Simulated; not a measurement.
**Electron–phonon scattering in Mo (Im-3m)**

Symmetry: Im-3m, No. 229, cubic system. The conventional cell has a = 3.163 Å, b = 3.163 Å, c = 3.163 Å, α = 90.00°, β = 90.00°, γ = 90.00°. Mo has 8 Mo at 2.74 Å nearest.

```xyz
1
Lattice="-1.5816 1.5816 1.5816 1.5816 -1.5816 1.5816 1.5816 1.5816 -1.5816" Properties=species:S:1:pos:R:3 pbc="T T T"
Mo    0.0000    0.0000    0.0000
```

```yaml
method: DFT PBE, scalar-relativistic, plane waves, PAW
program: unnamed code
settings_of_one_run: cutoff 420 eV, 18×18×18 k-mesh, Methfessel-Paxton occupations, smearing width 0.2 eV, 24×24×24 scattering mesh, 6×6×6 q-mesh
cost: 7 runs, 22 min in all on 4 threads of Arm Neoverse V1, shared host (the runs of this entry)
notes: The program’s warnings: eigensolver not converged. In the run quoted no mode is imaginary at the wavevectors of the 6×6×6 mesh; wavevectors off that mesh are interpolated. Only scattering by harmonic phonons counts; impurities, grain boundaries and thermal expansion are left out.
run: PBE, q 6×6×6, k 18×18×18, scattering 24×24×24
coupling_constant_lambda: 0.442
log_mean_phonon_energy_omega_log: 21.9 meV
states_at_the_fermi_level: 0.301 states/eV/spin/cell
resistivity_at_300_k: 5.98 μΩ cm
drude_plasma_energy: 8.45 eV
resistivity_times_mean_free_path: 6.12 × 10⁻¹⁶ Ω m²
hall_coefficient_at_300_k: 19 × 10⁻¹¹ m³/C
change_between_its_two_finest_scattering_meshes: λ 1 %, resistivity at 300 K 3 %
time_of_that_run: 16 min
```

On the last rung that gave a resistivity at the base settings (q 6×6×6, k 18×18×18, scattering 24×24×24), Mo (Im-3m) has λ = 0.44 and a phonon-limited resistivity of 5.98 μΩ cm at 300 K.

[Logs are printed without paths, hosts, clocks, repeated set-up lines and the standing remarks that a program may print on its own settings, such as how far it seeks lower states.]

[Hosts, paths, dates, database ids (printed as entryN), source tags and the programs' standing remarks are cut or masked in the printed files.]
